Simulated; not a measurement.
# The substitutional impurity Cs_Mg in MgF2 (P4_2/mnm) at charge 0

How does the lattice of MgF2 (P4_2/mnm) respond to Cs_Mg at charge 0, and which states lie at the filling edge? The model is a cell of 72 host atoms with 1 Mg taken out and 1 Cs put in.

Calculated with an electronic-structure code; plane-wave PAW DFT, PBEsol; relaxation and single points of a defect supercell.

## (1) Starting point

The cell holds 72 atoms: 23 Mg, 48 F and 1 Cs. Its edges and angles: a = 9.279 Å, b = 9.279 Å, c = 9.191 Å, α = 90.0°, β = 90.0°, γ = 90.0°. It derives from MgF2 (space group P4_2/mnm). Nearest the centre at fractional (0.500, 0.500, 0.667): Cs68 at 0.00 Å, F15 at 1.99 Å, F71 at 1.99 Å, F48 at 2.00 Å, F28 at 2.00 Å, F54 at 2.00 Å, F34 at 2.00 Å, Mg62 at 3.06 Å.

Structure file:

```xyz
72
Lattice="9.2787 0.0000 0.0000 0.0000 9.2787 0.0000 0.0000 0.0000 9.1909" Properties=species:S:1:pos:R:3 pbc="T T T"
Mg    2.3197    2.3197    1.5318
Mg    0.0000    0.0000    0.0000
F     3.2315    3.2315    0.0000
F     3.7276    0.9118    1.5318
F     1.4079    1.4079    0.0000
F     0.9118    3.7276    1.5318
Mg    2.3197    2.3197    4.5955
Mg    0.0000    0.0000    3.0636
F     3.2315    3.2315    3.0636
F     3.7276    0.9118    4.5955
F     1.4079    1.4079    3.0636
F     0.9118    3.7276    4.5955
Mg    2.3197    2.3197    7.6591
Mg    0.0000    0.0000    6.1273
F     3.2315    3.2315    6.1273
F     3.7276    0.9118    7.6591
F     1.4079    1.4079    6.1273
F     0.9118    3.7276    7.6591
Mg    2.3197    6.9591    1.5318
Mg    0.0000    4.6394    0.0000
F     3.2315    7.8709    0.0000
F     3.7276    5.5512    1.5318
F     1.4079    6.0472    0.0000
F     0.9118    8.3669    1.5318
Mg    2.3197    6.9591    4.5955
Mg    0.0000    4.6394    3.0636
F     3.2315    7.8709    3.0636
F     3.7276    5.5512    4.5955
F     1.4079    6.0472    3.0636
F     0.9118    8.3669    4.5955
Mg    2.3197    6.9591    7.6591
Mg    0.0000    4.6394    6.1273
F     3.2315    7.8709    6.1273
F     3.7276    5.5512    7.6591
F     1.4079    6.0472    6.1273
F     0.9118    8.3669    7.6591
Mg    6.9591    2.3197    1.5318
Mg    4.6394    0.0000    0.0000
F     7.8709    3.2315    0.0000
F     8.3669    0.9118    1.5318
F     6.0472    1.4079    0.0000
F     5.5512    3.7276    1.5318
Mg    6.9591    2.3197    4.5955
Mg    4.6394    0.0000    3.0636
F     7.8709    3.2315    3.0636
F     8.3669    0.9118    4.5955
F     6.0472    1.4079    3.0636
F     5.5512    3.7276    4.5955
Mg    6.9591    2.3197    7.6591
Mg    4.6394    0.0000    6.1273
F     7.8709    3.2315    6.1273
F     8.3669    0.9118    7.6591
F     6.0472    1.4079    6.1273
F     5.5512    3.7276    7.6591
Mg    6.9591    6.9591    1.5318
Mg    4.6394    4.6394    0.0000
F     7.8709    7.8709    0.0000
F     8.3669    5.5512    1.5318
F     6.0472    6.0472    0.0000
F     5.5512    8.3669    1.5318
Mg    6.9591    6.9591    4.5955
Mg    4.6394    4.6394    3.0636
F     7.8709    7.8709    3.0636
F     8.3669    5.5512    4.5955
F     6.0472    6.0472    3.0636
F     5.5512    8.3669    4.5955
Mg    6.9591    6.9591    7.6591
Cs    4.6394    4.6394    6.1273
F     7.8709    7.8709    6.1273
F     8.3669    5.5512    7.6591
F     6.0472    6.0472    6.1273
F     5.5512    8.3669    7.6591
```

Known beforehand: the electronic dielectric constant, (2.03, 2.03, 2.06), and the static one, (5.73, 5.73, 4.84), from a response run on this crystal (DFPT, PBEsol) at that run's own cell.

The cell's shortest repeat is 9.2 Å.

The run is spin-polarised, with the moment locked to 1 μB.

## (2) Geometry, PBEsol

Each atom starts 0.05 Å or so off its site in a random direction: a symmetric start keeps its symmetry, and would miss off-centre moves and Jahn–Teller distortions. Forces are taken at one point at (¼, ¼, ¼). The electron count is odd, so at least one spin is unpaired; this run locks the moment at 1 μB.

q0_M1.relax/input.yaml reads:

```yaml
crystal:
  lattice:
    - [4.63936861, 0.0, 0.0]
    - [0.0, 4.63936861, 0.0]
    - [0.0, 0.0, 3.06364118]
  atoms:
    - { symbol: Mg, position: [0.5, 0.5, 0.5] }
    - { symbol: Mg, position: [0.0, 0.0, 0.0] }
    - { symbol: F, position: [0.69653738, 0.69653738, 0.0] }
    - { symbol: F, position: [0.80346262, 0.19653738, 0.5] }
    - { symbol: F, position: [0.30346262, 0.30346262, 0.0] }
    - { symbol: F, position: [0.19653738, 0.80346262, 0.5] }
  supercell: [2, 2, 3]
  defects: [{ substitution: { at: 67, symbol: Cs } }]
basis:
  ecutwfc: 420
  xc_grid: 2
hamiltonian:
  xc: pbesol
  pseudopotentials: { kind: paw, paw: { folder: soft_1 }, xc_functional: pbe }
kpoints:
  mp_grid: { grid: [1, 1, 1], shift: [0.25, 0.25, 0.25] }
magnetization:
  spin_polarized: true
  initial_magnetization: 1
  spin_locking: { lock_magnetization: hard }
scf:
  occupations: { method: fixed }
  max_iter: 60
output:
  forces: true
  charged_corrections: { epsilon: [2.03, 2.03, 2.06], static_epsilon: [5.73, 5.73, 4.84] }
relax:
  f_tol: 0.02
  max_steps: 80
  random_displacement: { amplitude: 0.05, seed: 4218 }
checkpoint:
  write: "../q0_M1.relax.run"
  compress: false
  write_wavefunctions: true
  write_every: 100000
```

Launch:

```
$ dft run input.yaml --threads 4 --pin off --max-ram 15073MiB --backend cpu --events-out ev --progress --plain --runs-dir out
```

Numbers of over 12 decimals in the logs are rounded to 6 here.

Log:

```text
[... repeated set-up lines and file paths are left out, and long positions are rounded to six places ...]
Engine: dft, aarch64-unknown-linux-gnu
Pseudopotentials: kind: paw
Pseudopotential: Mg, paw, valence charge 10, recommended cutoff 420 eV (normal), soft_1/Mg.paw
Pseudopotential: F, paw, valence charge 7, recommended cutoff 420 eV (normal), soft_1/F.paw
Pseudopotential: Cs, paw, valence charge 9, recommended cutoff 420 eV (normal), soft_1/Cs.paw
Functional definition: PBEsol
  exchange = pbesol_x
  correlation = pbesol_c
Crystal: 72 atoms, lattice volume = 791.292 Å³
Basis set: ecut = 420 eV, 15483 PW (Γ), exchange–correlation on 128×128×128 points (8 copies of the dense FFT grid, shifted against one another)
Bands: 360, of which v1, the nominal top of the filled ones, is band 288 counted from 1 (287 counted from 0)
Symmetry: 1 space group operations
k-points: 1
Non-local potential: Mg, projectors of the file, l = 0: 3, l = 1: 2, l = 2: 1
Non-local potential: F, projectors of the file, l = 0: 2, l = 1: 2, l = 2: 1
Non-local potential: Cs, projectors of the file, l = 0: 3, l = 1: 2, l = 2: 2, l = 3: 2
PAW form: soft (Blöchl's): semilocal exchange-correlation on the pseudo side does not see the compensation charge
PAW frozen core: Mg, regenerated for the run's functional, and the local potential with it (the file was generated under x = pbe(κ = 0.804, μ = 0.219515), c = pbe(β = 0.066725))
PAW frozen core: F, regenerated for the run's functional, and the local potential with it (the file was generated under x = pbe(κ = 0.804, μ = 0.219515), c = pbe(β = 0.066725))
PAW frozen core: Cs, regenerated for the run's functional, and the local potential with it (the file was generated under x = pbe(κ = 0.804, μ = 0.219515), c = pbe(β = 0.066725))
PAW one-centre angular grid: Mg, 110 points (default); XC on 64 Gauss nodes
PAW one-centre angular grid: F, 110 points (default); XC on 64 Gauss nodes
PAW one-centre angular grid: Cs, 194 points (default); XC on 64 Gauss nodes
Initial density: superposition of atomic densities (chi_scale 0.1, normalization cell, long waves kept (reshape's long-wave potential 0.07 eV rms))
Starting moments: Σ|m| = 1 μB on 72 of 72 sites
Initial wavefunctions: pseudopotential atomic-orbital guess
Functional: x = pbesol(κ = 0.804, μ = 0.123457), c = pbesol(β = 0.046)
SCF iter   1: F=—  HF=-88110.264273 eV  |F-HF|=—  |Δ(HF+E_count)|=         —  Δρ=5.88e-2 (↑5.78e-2 ↓5.88e-2)  dr2=7.45e1  dr2_m=2.79e-1  M=1.000 μB ∫|m|=1.079 μB  β_m=0.30  ethr=3.10e-3  ⟨swp⟩=5.0  Hψ=2134  notcnv=0  defer=136
preconditioner: auto → Resta (q_TF=auto, 2.587 Å⁻¹)  ε∞=3.0  [insulator: Δε(μ)=0.186 eV  Ē_g=18.222 eV  n_scr=250 (ndim 8)  ℏωp=26.0 eV  f_vac=0.002  ε∞_Penn≈3.0]
spin=Collinear: Resta preconditioning applied to the charge; magnetization (m = ρ↑ − ρ↓) channel mixes plain (no charge-response kernel on spin).
SCF iter   2: F=—  HF=-88093.049073 eV  |F-HF|=—  |Δ(HF+E_count)|=    1.72e1  Δρ=3.46e-2 (↑3.37e-2 ↓3.46e-2)  dr2=2.94e1  dr2_m=1.44e-1  M=1.000 μB ∫|m|=1.072 μB  β_m=0.50  ethr=3.10e-3  ⟨swp⟩=2.5  Hψ=1307  notcnv=0  defer=136
SCF iter   3: F=—  HF=-88084.927490 eV  |F-HF|=—  |Δ(HF+E_count)|=    8.12e0  Δρ=1.02e-2 (↑9.62e-3 ↓1.02e-2)  dr2=3.55e0  dr2_m=2.46e-2  M=1.000 μB ∫|m|=1.069 μB  β_m=0.62  ethr=3.10e-3  ⟨swp⟩=2.5  Hψ=1308  notcnv=0  defer=140
SCF iter   4: F=—  HF=-88084.178656 eV  |F-HF|=—  |Δ(HF+E_count)|=   7.49e-1  Δρ=1.12e-2 (↑2.51e-3 ↓1.12e-2)  dr2=9.34e-1  dr2_m=1.96e-1  M=1.000 μB ∫|m|=1.064 μB  β_m=0.62  ethr=6.17e-4  ⟨swp⟩=2.5  Hψ=1209  notcnv=0  defer=139
SCF iter   5: F=—  HF=-88084.209547 eV  |F-HF|=—  |Δ(HF+E_count)|=   3.09e-2  Δρ=5.88e-3 (↑2.44e-3 ↓5.88e-3)  dr2=3.40e-1  dr2_m=3.50e-2  M=1.000 μB ∫|m|=1.069 μB  β_m=0.55  ethr=1.62e-4  ⟨swp⟩=2.5  Hψ=1165  notcnv=0  defer=140
SCF iter   6: F=—  HF=-88084.171985 eV  |F-HF|=—  |Δ(HF+E_count)|=   3.76e-2  Δρ=4.26e-3 (↑7.87e-4 ↓4.26e-3)  dr2=1.19e-1  dr2_m=2.90e-2  M=1.000 μB ∫|m|=1.070 μB  β_m=0.63  ethr=5.91e-5  ⟨swp⟩=2.0  Hψ=979  notcnv=0  defer=141
SCF iter   7: F=—  HF=-88084.169151 eV  |F-HF|=—  |Δ(HF+E_count)|=   2.83e-3  Δρ=2.86e-3 (↑3.92e-4 ↓2.86e-3)  dr2=5.18e-2  dr2_m=1.37e-2  M=1.000 μB ∫|m|=1.071 μB  β_m=0.81  ethr=2.07e-5  ⟨swp⟩=2.0  Hψ=785  notcnv=0  defer=141
SCF iter   8: F=—  HF=-88084.164360 eV  |F-HF|=—  |Δ(HF+E_count)|=   4.79e-3  Δρ=9.20e-4 (↑1.81e-4 ↓9.20e-4)  dr2=5.44e-3  dr2_m=1.63e-3  M=1.000 μB ∫|m|=1.073 μB  β_m=0.91  ethr=9.01e-6  ⟨swp⟩=3.0  Hψ=936  notcnv=0  defer=141
SCF iter   9: F=—  HF=-88084.165881 eV  |F-HF|=—  |Δ(HF+E_count)|=   1.52e-3  Δρ=4.53e-4 (↑2.10e-4 ↓4.53e-4)  dr2=1.83e-3  dr2_m=2.49e-4  M=1.000 μB ∫|m|=1.073 μB  β_m=0.77  ethr=9.46e-7  ⟨swp⟩=2.5  Hψ=1117  notcnv=0  defer=141
SCF iter  10: F=—  HF=-88084.165630 eV  |F-HF|=—  |Δ(HF+E_count)|=   2.50e-4  Δρ=3.82e-4 (↑8.36e-5 ↓3.82e-4)  dr2=8.01e-4  dr2_m=2.71e-4  M=1.000 μB ∫|m|=1.074 μB  β_m=0.69  ethr=3.18e-7  ⟨swp⟩=2.5  Hψ=1163  notcnv=0  defer=141
SCF iter  11: F=—  HF=-88084.165590 eV  |F-HF|=—  |Δ(HF+E_count)|=   3.99e-5  Δρ=2.05e-4 (↑2.71e-5 ↓2.05e-4)  dr2=2.18e-4  dr2_m=8.60e-5  M=1.000 μB ∫|m|=1.074 μB  β_m=0.72  ethr=1.39e-7  ⟨swp⟩=2.5  Hψ=927  notcnv=0  defer=141
SCF iter  12: F=—  HF=-88084.165567 eV  |F-HF|=—  |Δ(HF+E_count)|=   2.31e-5  Δρ=4.37e-5 (↑9.50e-6 ↓4.37e-5)  dr2=9.22e-6  dr2_m=4.28e-6  M=1.000 μB ∫|m|=1.074 μB  β_m=0.86  ethr=1.74e-9  ⟨swp⟩=3.0  Hψ=2617  notcnv=0
SCF iter  13: F=—  HF=-88084.165569 eV  |F-HF|=—  |Δ(HF+E_count)|=   1.45e-6  Δρ=1.77e-5 (↑6.12e-6 ↓1.77e-5)  dr2=2.18e-6  dr2_m=5.27e-7  M=1.000 μB ∫|m|=1.074 μB  β_m=0.82  ethr=1.60e-9  ⟨swp⟩=3.5  Hψ=1890  notcnv=0
SCF iter  14: F=-88084.165568 eV  HF=-88084.165569 eV  |F-HF|=1.14e-7  |Δ(HF+E_count)|=   1.68e-7  Δρ=5.77e-6 (↑2.86e-6 ↓5.77e-6)  dr2=2.72e-7  dr2_m=4.99e-8  M=1.000 μB ∫|m|=1.074 μB  ethr=3.80e-10  ⟨swp⟩=3.5  Hψ=1645  notcnv=0
SCF 1 converged in 14 iterations: F = -88084.165568 eV  dr2 = 2.72e-7
  greatest PAW one-centre occupation: 1.000 electrons in one spin orbital (limit 2), on the Mg atom at site 61 (counted from 0), in its partial waves of l = 0
relax step   1: F+E_penalty+E_count = -88084.16556845 eV  Δ(F+E_penalty+E_count) = +0.000e0 eV  max|allowed force component| = 9.209e0 eV/Å  Δτ_max = 0.0000 Å  (14 SCF iters, dr2 threshold 1.00e-5 eV, accepted)
[... the SCF cycles and remarks between the steps are left out from here to the last step ...]
relax step   2: F+E_penalty+E_count = -88092.01236814 eV  Δ(F+E_penalty+E_count) = -7.847e0 eV  max|allowed force component| = 3.635e0 eV/Å  Δτ_max = 0.1948 Å  (7 SCF iters, dr2 threshold 1.00e-4 eV, accepted)
[...]
relax step   8: F+E_penalty+E_count = -88096.12197451 eV  Δ(F+E_penalty+E_count) = -3.899e-2 eV  max|allowed force component| = 1.727e-1 eV/Å  Δτ_max = 0.1000 Å  (11 SCF iters, accepted)
relax step   9: F+E_penalty+E_count = -88096.12789620 eV  Δ(F+E_penalty+E_count) = -5.922e-3 eV  max|allowed force component| = 4.626e-2 eV/Å  Δτ_max = 0.0553 Å  (8 SCF iters, dr2 threshold 1.96e-5 eV, accepted)
relax step  10: F+E_penalty+E_count = -88096.12777069 eV  Δ(F+E_penalty+E_count) = +1.255e-4 eV  max|allowed force component| = 3.826e-2 eV/Å  Δτ_max = 0.0422 Å  (9 SCF iters, rejected (line search))
relax step  11: F+E_penalty+E_count = -88096.12789642 eV  Δ(F+E_penalty+E_count) = -2.156e-7 eV  max|allowed force component| = 4.623e-2 eV/Å  Δτ_max = 0.0000 Å  (9 SCF iters, accepted)
relax step  12: F+E_penalty+E_count = -88096.12776783 eV  Δ(F+E_penalty+E_count) = +1.286e-4 eV  max|allowed force component| = 3.863e-2 eV/Å  Δτ_max = 0.0420 Å  (9 SCF iters, rejected (line search))
SCF iter   1: F=—  HF=-88096.126830 eV  |F-HF|=—  |Δ(HF+E_count)|=         —  Δρ=7.72e-4 (↑3.72e-4 ↓7.72e-4)  dr2=2.56e-3  dr2_m=1.08e-3  M=1.000 μB ∫|m|=1.085 μB  β_m=0.30  ethr=4.60e-6  ⟨swp⟩=5.0  Hψ=1379  notcnv=0  defer=141
SCF iter   2: F=—  HF=-88096.126837 eV  |F-HF|=—  |Δ(HF+E_count)|=   7.14e-6  Δρ=5.08e-4 (↑2.73e-4 ↓5.08e-4)  dr2=1.07e-3  dr2_m=4.97e-4  M=1.000 μB ∫|m|=1.085 μB  β_m=0.52  ethr=4.46e-7  ⟨swp⟩=1.5  Hψ=964  notcnv=0  defer=141
SCF iter   3: F=—  HF=-88096.127118 eV  |F-HF|=—  |Δ(HF+E_count)|=   2.81e-4  Δρ=4.14e-4 (↑1.21e-4 ↓4.14e-4)  dr2=1.37e-3  dr2_m=2.50e-4  M=1.000 μB ∫|m|=1.085 μB  β_m=0.43  ethr=1.87e-7  ⟨swp⟩=2.0  Hψ=1090  notcnv=0  defer=136
SCF iter   4: F=—  HF=-88096.126993 eV  |F-HF|=—  |Δ(HF+E_count)|=   1.25e-4  Δρ=3.30e-5 (↑3.30e-5 ↓2.59e-5)  dr2=9.72e-6  dr2_m=1.23e-6  M=1.000 μB ∫|m|=1.085 μB  β_m=0.56  ethr=1.87e-7  ⟨swp⟩=2.0  Hψ=976  notcnv=0  defer=136
SCF iter   5: F=—  HF=-88096.128835 eV  |F-HF|=—  |Δ(HF+E_count)|=   1.84e-3  Δρ=2.19e-5 (↑1.25e-5 ↓2.19e-5)  dr2=5.16e-6  dr2_m=4.87e-7  M=1.000 μB ∫|m|=1.085 μB  β_m=0.53  ethr=1.69e-9  ⟨swp⟩=2.5  Hψ=1110  notcnv=0  defer=136
SCF iter   6: F=—  HF=-88096.128835 eV  |F-HF|=—  |Δ(HF+E_count)|=   4.42e-9  Δρ=1.17e-5 (↑4.46e-6 ↓1.17e-5)  dr2=1.37e-6  dr2_m=1.52e-7  M=1.000 μB ∫|m|=1.085 μB  β_m=0.47  ethr=8.97e-10  ⟨swp⟩=2.0  Hψ=975  notcnv=0  defer=136
SCF iter   7: F=—  HF=-88096.128835 eV  |F-HF|=—  |Δ(HF+E_count)|=   4.69e-8  Δρ=2.91e-6 (↑1.99e-6 ↓2.91e-6)  dr2=1.31e-7  dr2_m=7.32e-9  M=1.000 μB ∫|m|=1.085 μB  β_m=0.54  ethr=2.39e-10  ⟨swp⟩=2.0  Hψ=975  notcnv=0  defer=136
iter 8 did not close the SCF: its close was put off for a magnetic moment that had not settled (scf_convergence_deferred on its scf_iter line)
SCF iter   8: F=-88096.128835 eV  HF=-88096.128835 eV  |F-HF|=9.98e-9  |Δ(HF+E_count)|=   4.50e-8  Δρ=1.14e-6 (↑1.02e-6 ↓1.14e-6)  dr2=2.56e-8  dr2_m=9.16e-10  M=1.000 μB ∫|m|=1.085 μB  β_m=0.67  ethr=1.74e-11  ⟨swp⟩=3.0  Hψ=1728  notcnv=0
SCF iter   9: F=-88096.128835 eV  HF=-88096.128835 eV  |F-HF|=1.46e-10  |Δ(HF+E_count)|=   1.47e-8  Δρ=3.76e-7 (↑3.10e-7 ↓3.76e-7)  dr2=2.52e-9  dr2_m=9.24e-11  M=1.000 μB ∫|m|=1.085 μB  ethr=4.45e-12  ⟨swp⟩=1.0  Hψ=1703  notcnv=0
SCF 13 converged in 9 iterations: F = -88096.128835 eV  dr2 = 2.52e-9
relax step  13: F+E_penalty+E_count = -88096.12883463 eV  Δ(F+E_penalty+E_count) = -9.382e-4 eV  max|allowed force component| = 7.086e-3 eV/Å  Δτ_max = 0.0206 Å  (9 SCF iters, accepted)
NSCF: frozen V_eff on 1 k-points
the band table was solved once a step of the walk had ended and its energy, with any forces and stress, was formed, with the checks that follow a solve (2950 applications of the Hamiltonian). They found nothing against the state; [...]
SCF converged after 9 iterations
Stability checked in part: among states of this total moment the steps that led to this state did not find it unstable. No probe was made; neither looks for a lower state of another moment (fixed_total_moment; see scf.lower_state_search)
Magnetization: 1.0000 μB (288.0000 up, 287.0000 down)
Absolute magnetization: 1.0837 μB (∫|ρ↑−ρ↓|, with the PAW one-centre terms)
Spin contamination: 0.0009 ħ² per cell (⟨S²⟩ above its minimum at these occupations)
Per-site moments (μB) at R_I (Å): [(-8.126562943712936e-6, 0.811972), (5.914054243496819e-6, 0.810967), (2.1774204191689048e-5, 0.829230), [... 69 left out ...]
Free energy (F): -88096.128835 eV
Harris-Foulkes:  -88096.128835 eV  (|F-HF|=1.46e-10)
Internal energy: -88096.128835 eV  (E = F + TS)
E sigma→0 (E₀):  -88096.128835 eV
Fermi energy:    3.100535 (↑ 3.046705, ↓ 3.100535) eV
--- Per-component energies (eV) ---
  E_band       = -9400.652918
  E_kinetic    = 11339.192590
  E_local      = -65439.990555  (includes V_loc(G=0)·N_el)
  E_nonlocal   = 8719.520088
  E_hartree    = 23064.133292
  E_xc         = -4465.517898
  E_vxc        = -5675.699316  (∫ρ·V_xc dr)
  E_paw        = -21159.777856  (= ΣΔE_a)
  E_vpaw       = -4471.971754  (= ΣTr[D̂ρ^β])
  E_aug_tail   = 0.028965  (compensation charges beyond the density's cutoff)
  E_ewald      = -40157.252707
  E_core_change = 3.535245  (= ΣΔE_core)
  E_smearing   = -0.000000  (= −TS)
  E_closure    = 0.000000  (closes the sum)
  Σ components = -88096.128835   (vs F -88096.128835, Δ=0.00e0)
--- Forces (eV/Å), atoms counted from 1 ---
  atom   1  Mg    -0.00156049     0.00009433     0.00144669
  atom   2  Mg     0.00157998     0.00023063     0.00134993
  [... 12 atoms left out ...]
  atom  15  F     -0.00230791    -0.00272211     0.00420116
  [... 12 atoms left out ...]
  atom  28  F     -0.00098938     0.00140082     0.00054604
  [... 4 atoms left out ...]
  atom  33  F      0.00021055     0.00033735    -0.00081103
  atom  34  F      0.00014151    -0.00180589    -0.00302470
  [... 13 atoms left out ...]
  atom  48  F      0.00314552    -0.00219947     0.00308636
  [... 5 atoms left out ...]
  atom  54  F      0.00029956    -0.00130330    -0.00224918
  [... 1 atom left out ...]
  atom  56  Mg    -0.00237169     0.00284444     0.00225772
  [... 5 atoms left out ...]
  atom  62  Mg    -0.00265111     0.00183622    -0.00708631
  [... 5 atoms left out ...]
  atom  68  Cs    -0.00384523     0.00624555     0.00295593
  [... 2 atoms left out ...]
  atom  71  F      0.00146730     0.00178566    -0.00312630
  [... 1 atom left out ...]
  max |Σ_I F_I| component: 1.81e-5 eV/Å
--- Band table (eV) ---
  k-point 0 ↑: bands = ["-68.1774", "-68.1715", "-68.0134", "-68.0110", [... 352 left out ...] "18.1059", "18.1672", "18.2414", "18.2641"]
  k-point 0 ↓: bands = ["-68.1778", "-68.1718", "-68.0134", "-68.0110", [... 352 left out ...] "18.1111", "18.1715", "18.2509", "18.2737"]
--- Relaxed structure (13 steps of the walk, 10 accepted, 0 SCFs on fresh bases) ---
  F+E_penalty+E_count = -88096.12883463 eV   max|allowed force component| = 7.086e-3 eV/Å
  atoms:
    - { symbol: Mg, position: [0.254298, 0.248611, 0.163194] }
    - { symbol: Mg, position: [-0.001456, 0.003627, 0.002313] }
    [... 12 atoms left out ...]
    - { symbol: F, position: [0.348268, 0.301245, 0.659646] }
    [... 12 atoms left out ...]
    - { symbol: F, position: [0.361250, 0.599639, 0.437578] }
    [... 4 atoms left out ...]
    - { symbol: F, position: [0.346364, 0.844234, 0.664669] }
    - { symbol: F, position: [0.401132, 0.639701, 0.895633] }
    [... 13 atoms left out ...]
    - { symbol: F, position: [0.603702, 0.393299, 0.474401] }
    [... 5 atoms left out ...]
    - { symbol: F, position: [0.607390, 0.396549, 0.859100] }
    [... 1 atom left out ...]
    - { symbol: Mg, position: [0.507769, 0.497439, 0.009603] }
    [... 5 atoms left out ...]
    - { symbol: Mg, position: [0.502747, 0.492546, 0.323661] }
    [... 5 atoms left out ...]
    - { symbol: Cs, position: [0.459122, 0.539770, 0.666983] }
    [... 2 atoms left out ...]
    - { symbol: F, position: [0.697458, 0.652246, 0.672884] }
    [... 1 atom left out ...]
```

Wall time 5.9 min (4 threads of Arm Neoverse V2, shared host); peak memory 3.2 GiB.

Step by step:

```
step  energy less that of the first step (eV)  largest force component (eV/Å)
   1                                   0.0000                          9.2094
   2                                  -7.8468                          3.6351
   3                                 -11.1883                          0.9632
   4                                 -11.7224                          0.3903
   5                                 -11.8109                          0.2444
   6                                 -11.9174                          0.1979
   7                                 -11.8869                          0.5133
   8                                 -11.9564                          0.1727
   9                                 -11.9623                          0.0463
  10                                 -11.9622                          0.0383
  11                                 -11.9623                          0.0462
  12                                 -11.9622                          0.0386
  13                                 -11.9633                          0.0071
```

Relaxation steps 7, 10, 12 were tried and not accepted.

The atoms that moved most (Å, from the sites as typed, ahead of the random displacement, the mean shift of all atoms taken out):

| atom | dx | dy | dz | length |
| --- | --- | --- | --- | --- |
| F34 | -0.005 | 0.383 | 0.575 | 0.691 |
| F28 | -0.375 | 0.011 | -0.571 | 0.684 |
| Cs68 | -0.379 | 0.368 | 0.005 | 0.528 |
| F15 | 0.000 | -0.438 | -0.062 | 0.442 |
| F71 | 0.424 | 0.004 | 0.059 | 0.429 |
| F54 | 0.085 | -0.049 | 0.239 | 0.258 |
| F48 | 0.051 | -0.080 | -0.233 | 0.251 |
| F21 | -0.131 | 0.172 | 0.064 | 0.225 |

The largest force component ends at 0.0071 eV/Å, within the tolerance of 0.02 eV/Å. The energy fell by 11.96 eV, counted from the randomly displaced start.

Neighbours of Cs68 at the end:

| atom | distance (Å) |
| --- | --- |
| F34 | 2.359 |
| F28 | 2.362 |
| F15 | 2.441 |
| F71 | 2.446 |
| F54 | 2.603 |
| F48 | 2.604 |
| F35 | 3.009 |
| F33 | 3.013 |

(Part 1 of 2 ends here.)

[Logs are printed without paths, hosts, clocks, repeated set-up lines and the standing remarks that a program may print on its own settings, such as how far it seeks lower states.]

[Hosts, paths, dates, database ids (printed as entryN), source tags and the programs' standing remarks are cut or masked in the printed files.]

[A defect's name tells the site on which it was built; relaxed atoms can leave that site.]

[For some hosts the program warned that the k-mesh of the response run may be too coarse for force constants and the static dielectric constant; such warnings are not shown here.]
